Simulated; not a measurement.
# Na_Al in Al2O3 (R-3c), charge −1, part 2 of 2

Aim: the structure, spin and electronic states of Na_Al in Al2O3 (R-3c) with charge −1. The model is a cell of 80 host atoms with 1 Al taken out and 1 Na put in.

Plane-wave PAW DFT, PBEsol; relaxation and single points of a defect supercell at fixed charge in a uniform background.

So far: The starting structure; Relaxation, PBEsol.

### Step 3. Single point on the relaxed structure

Level of this step: plane-wave PAW DFT, PBEsol; single point of a charged defect supercell on the structure relaxed with PBEsol; PAW set soft_1.

Defect states can disperse in a cell of this size, so the energy is taken again at a 2×2×2 shifted mesh, on the relaxed structure. This run also reports how far each state near the gap is spread, and the spin density at the nuclei.

The sampling is now a 2×2×2 shifted mesh.

Contents of qm1_M1.point/input.yaml:

```yaml
crystal:
  checkpoint: "../qm1_M1.relax.run"
  host: checkpoint
total_charge: -1
basis:
  ecutwfc: 420
  xc_grid: 2
hamiltonian:
  xc: pbesol
  pseudopotentials: { kind: paw, paw: { folder: soft_1 }, xc_functional: pbe }
kpoints:
  mp_grid: { grid: [2, 2, 2], shift: [0.5, 0.5, 0.5] }
magnetization:
  spin_polarized: true
  initial_magnetization: 1
  spin_locking: { lock_magnetization: hard }
scf:
  occupations: { method: fermi_dirac, width: 0.01 }
  max_iter: 60
output:
  forces: true
  eigenvalues: true
  charged_corrections:
    epsilon: [3.29, 3.29, 3.26]
    static_epsilon: [9.66, 9.66, 11.75]
    defect_position: [0.426023, 0.426023, 0.426023]
  eigenstates: { localisation: true }
  populations: true
  efg: {}
checkpoint:
  read: "../qm1_M1.relax.run"
  write: "../qm1_M1.point.run"
  compress: false
  write_wavefunctions: false
  write_every: 100000
```

On the command line:

```console
$ dft run input.yaml --threads 4 --pin off --max-ram 7536MiB --backend cpu --events-out ev --progress --plain --runs-dir out
```

Numbers of over 12 decimals in the logs are rounded to 6 here.

Log:

```text
[...]
crystal.checkpoint: the structure is that of <dir>, a `relax` run, at its step 6: its result, under pbesol at a charge of -1 e; 80 atoms read, 0 with a starting moment; crystal.structure_sha256 for this input is
[...]
Crystal: 80 atoms, lattice volume = 684.717 Å³
Basis set: ecut = 420 eV, 13355 PW (Γ), exchange–correlation on 144×144×144 points (8 copies of the dense FFT grid, shifted against one another)
Bands: 276, of which v1, the nominal top of the filled ones, is band 196 counted from 1 (195 counted from 0)
Symmetry: 1 space group operations
[...]
k-points: 4 of 8 (time reversal used)
[...]
Stability of the state it starts from, as read at its close in the collinear treatment: not read negative (Ritz values of 1 − χ₀K, real part plus size of imaginary part, from 1.0 to 1.2, by its mixing steps under no symmetry); [...]
Starting moments: Σ|m| = 1 μB on 80 of 80 sites; this step starts from the density that it was given
[...]
iter 1 solved again at ethr=9.83e-7 eV; its pass at ethr=3.10e-3 eV (dr2=3.84e-3 eV) is discarded
[...]
SCF iter  13: F=-44765.931477 eV  HF=-44765.931477 eV  |F-HF|=2.18e-9  |Δ(HF+E_count)|=  2.04e-10  Δρ=4.79e-7 (↑1.47e-7 ↓4.79e-7)  dr2=2.78e-9  dr2_m=2.99e-10  M=1.000 μB ∫|m|=1.075 μB  ethr=1.96e-12  ⟨swp⟩=2.0  Hψ=3780  notcnv=0
SCF 1 converged in 13 iterations: F = -44765.931477 eV  dr2 = 2.78e-9
[...]
SCF converged after 13 iterations
[...]
Magnetization: 1.0000 μB (196.0000 up, 195.0000 down)
Absolute magnetization: 1.0759 μB (∫|ρ↑−ρ↓|, with the PAW one-centre terms)
[...]
Per-site moments (μB) at R_I (Å): [(-0.000241781, 0.785549), (0.00447232, 0.842732), (-8.39866021132219e-5, 0.766722), [... 77 left out ...]
Free energy (F): -44765.931477 eV
[...]
Internal energy: -44765.924626 eV  (E = F + TS)
E sigma→0 (E₀):  -44765.928051 eV
Entropy (-TS):   -0.006851 eV (-0.086 meV/atom)
Fermi energy:    7.769562 (↑ 10.742331, ↓ 7.769562) eV
[...]
--- Forces (eV/Å), atoms counted from 1 ---
  atom   1  Al     0.00108642     0.00147338    -0.00721212
  atom   2  Na    -0.00395982     0.00048406    -0.00433421
  [... 15 atoms left out ...]
  atom  18  O      0.00964714     0.02599439     0.02055973
  [... 1 atom left out ...]
  atom  20  O     -0.01250482     0.02612221     0.01011867
  [... 4 atoms left out ...]
  atom  25  O      0.01890894    -0.01645144     0.01702479
  atom  26  O      0.03039934    -0.00119727     0.00360437
  [... 6 atoms left out ...]
  atom  33  Al     0.03298463     0.01483953     0.01886225
  [... 13 atoms left out ...]
  atom  47  O     -0.02375213    -0.00900905     0.01824024
  [... 1 atom left out ...]
  atom  49  O     -0.01157222    -0.02982157     0.00913283
  [... 3 atoms left out ...]
  atom  53  Al    -0.02767626     0.00815775     0.00783179
  [... 27 atoms left out ...]
  max |Σ_I F_I| component: 3.73e-5 eV/Å
--- PAW observables at the nuclei: V_zz in 10²¹ V/m², potentials from the cell's mean, atoms counted from 1 ---
  atom   1  Al V_zz =    +0.307822   η = 0.0068   by run symmetry: allowed
            electrostatic potential = -1231.695925 V   contact ρ = 10081.557386 e/Å³   contact ρ_s (e/Å³): all electrons -0.016693, valence -0.016906
  atom   2  Na V_zz =    +0.869979   η = 0.0380   by run symmetry: allowed
[...]
atom  18  O  V_zz =    -4.621620   η = 0.6531   by run symmetry: allowed
[...]
atom  20  O  V_zz =    +2.786837   η = 0.3232   by run symmetry: allowed
[...]
atom  25  O  V_zz =    -4.617748   η = 0.6554   by run symmetry: allowed
[...]
atom  26  O  V_zz =    +2.783981   η = 0.3290   by run symmetry: allowed
[...]
atom  33  Al V_zz =    +0.721684   η = 0.7778   by run symmetry: allowed
[...]
atom  47  O  V_zz =    -4.646207   η = 0.6500   by run symmetry: allowed
[...]
atom  49  O  V_zz =    +2.825756   η = 0.3025   by run symmetry: allowed
[...]
atom  53  Al V_zz =    +0.721925   η = 0.7894   by run symmetry: allowed
[...]
F Makov-Payne    = n/a  (the rows are of the electrons' constant alone; dft place-levels tells what screens the charge)
[...]
--- Band table (eV; the first three rows and the last of 8) ---
[...]
[... further k-points left out ...]
--- Löwdin populations: 80 sites ---
  site symbol       q [e]    m [muB]
     0     Al      1.7851    -0.0018
     1     Na      8.1576    -0.0015
  [... 15 atoms left out ...]
    17      O      6.8214     0.0393
  [... 1 atom left out ...]
    19      O      6.7886     0.1632
  [... 4 atoms left out ...]
    24      O      6.8214     0.0395
    25      O      6.7883     0.1641
  [... 6 atoms left out ...]
    32     Al      1.7679    -0.0042
  [... 13 atoms left out ...]
    46      O      6.8217     0.0387
  [... 1 atom left out ...]
    48      O      6.7921     0.1564
  [... 3 atoms left out ...]
    52     Al      1.7680    -0.0041
  [... 27 atoms left out ...]
  spilling = 0.007814 (of n_electrons = 391.000000)
```

Wall time 2.4 min (4 threads of Arm Neoverse V2, shared host); peak memory 4 GiB.

Reading the cycles: dr2 is the Hartree energy of the density residual (eV), the measure of convergence; HF is the Harris–Foulkes estimate of the energy, which meets the free energy F at convergence.

Under PBEsol at a 2×2×2 shifted mesh the largest force component on this structure is 0.05 eV/Å.

From eigenstates.tsv, first k-point; energies on the run's zero. The participation number counts the atoms that a state is spread over, of 80; bands count from 0.

```csv
spin,band,energy (eV),occupation,participation,largest share on,share
down,188,7.252,1.00,47.1,O9,0.03
down,189,7.299,1.00,38.9,O6,0.06
down,190,7.316,1.00,19.9,O49,0.11
down,191,7.613,1.00,9.6,O18,0.18
down,192,7.639,1.00,11.5,O25,0.20
down,193,7.642,1.00,11.4,O47,0.20
down,194,7.785,0.18,10.6,O49,0.20
down,195,7.793,0.09,11.8,O26,0.17
down,196,13.864,0.00,78.1,O38,0.02
down,197,15.332,0.00,77.8,O27,0.02
down,198,16.326,0.00,65.9,Al22,0.02
up,190,7.261,1.00,35.5,O6,0.06
up,191,7.460,1.00,18.6,O26,0.11
up,192,7.476,1.00,18.3,O49,0.13
up,193,7.549,1.00,11.2,O18,0.17
up,194,7.596,1.00,13.8,O25,0.15
up,195,7.622,1.00,11.6,O47,0.17
up,196,13.854,0.00,78.2,O38,0.02
up,197,15.322,0.00,77.8,O27,0.02
up,198,16.320,0.00,66.0,Al22,0.02
up,199,16.514,0.00,56.9,O29,0.03
up,200,16.555,0.00,69.7,Al34,0.02
```

Löwdin populations of the atoms near the centre, and their excess over far atoms of the same element, which can also hold differences between inequivalent host sites (the log counts sites from 0):

```
atom  distance from the centre (Å)  electrons  excess
 Na2                          0.17      8.158       -
 O25                          2.11      6.821   0.045
 O20                          2.11      6.789   0.012
 O18                          2.11      6.821   0.045
 O49                          2.11      6.792   0.016
 O26                          2.11      6.788   0.012
 O47                          2.11      6.822   0.045
 Al1                          2.54      1.785   0.033
```

The largest moments in the atoms' spheres: O26 0.13, O20 0.13, O49 0.12, O79 0.07, O76 0.07, O80 0.07 μB.

Contact couplings A = (2/3) μ0 ge μB gN μN ρs / (2S h), for each element's most abundant magnetic isotope:

| atom | isotope | distance from the centre (Å) | contact spin density (e/Å³) | A (MHz) |
| --- | --- | --- | --- | --- |
| Al71 | 27Al | 5.77 | -0.0779 | -13.5 |
| Na2 | 23Na | 0.17 | -0.0629 | -11.0 |
| Al64 | 27Al | 3.52 | -0.0423 | -7.3 |
| Al34 | 27Al | 3.52 | -0.0421 | -7.3 |
| Al54 | 27Al | 3.52 | -0.0406 | -7.0 |
| Al63 | 27Al | 2.76 | -0.0367 | -6.3 |
| Al33 | 27Al | 2.76 | -0.0367 | -6.3 |
| Al53 | 27Al | 2.76 | -0.0356 | -6.2 |
| Al21 | 27Al | 3.25 | -0.0329 | -5.7 |
| Al11 | 27Al | 3.25 | -0.0327 | -5.6 |

From the caveats of place-levels on the PBEsol run of this state at a 2×2×2 shifted mesh, each cut to its opening words:

- charge −1 (1 μB): it parts from the run at its places by a charge that spreads by about 2.5 Å along one vector (1.4 Å or more is wide), by its potential at epsilon [3.29, 3.29, [...]

### Step 4. Results

- charge: −1
- total moment: 1.00 μB, locked in the input
- energy gained in the first finished relaxation of this state as set up: 4.58 eV, from the randomly displaced start
- largest displacement from the ideal sites: 0.26 Å
- neighbours of Na2: O 2.04, O 2.04, O 2.04, O 2.23, O 2.23, O 2.23 Å
- correction by place-levels, image charge and alignment (PBEsol): 0.32 eV
- move of Na2 off its site: 0.17 Å
- states at the filling edge: filled in part
- largest moment in an atom's sphere: 0.13 μB on O26; 2 others come within a tenth of that

In words: At charge −1 the cell relaxes by 4.58 eV from its start (a figure that depends in part on that start) in its first finished relaxation; after the last one (PBEsol) atoms stand up to 0.26 Å from the ideal sites. place-levels (PBEsol) holds charge −1 at 1 μB, and puts (0/−1) at 0.52 eV and (−1/−2) at 1.05 eV above the valence top, with a gap of 6.04 eV. The energy fell by 4.583 eV from the randomly displaced start; against the sites as typed, O26 ends farthest off, by 0.26 Å, once the mean shift is taken out. Against a neutral run at the same places, place-levels reads the difference in charge as wide (2.48 Å where it is widest against the cell, wide from 1.36 Å); the carrier so read can be that of either run. Under PBEsol at a 2×2×2 shifted mesh, some levels at the filling edge are filled in part, under a smearing of 0.01 eV. Limits: PBEsol makes the gap too small and tends to spread out bound carriers.

[Logs are printed without paths, hosts, clocks, repeated set-up lines and the standing remarks that a program may print on its own settings, such as how far it seeks lower states.]

[Hosts, paths, dates, database ids (printed as entryN), source tags and the programs' standing remarks are cut or masked in the printed files.]

[A defect's name tells the site on which it was built; relaxed atoms can leave that site.]

[For some hosts the program warned that the k-mesh of the response run may be too coarse for force constants and the static dielectric constant; such warnings are not shown here.]
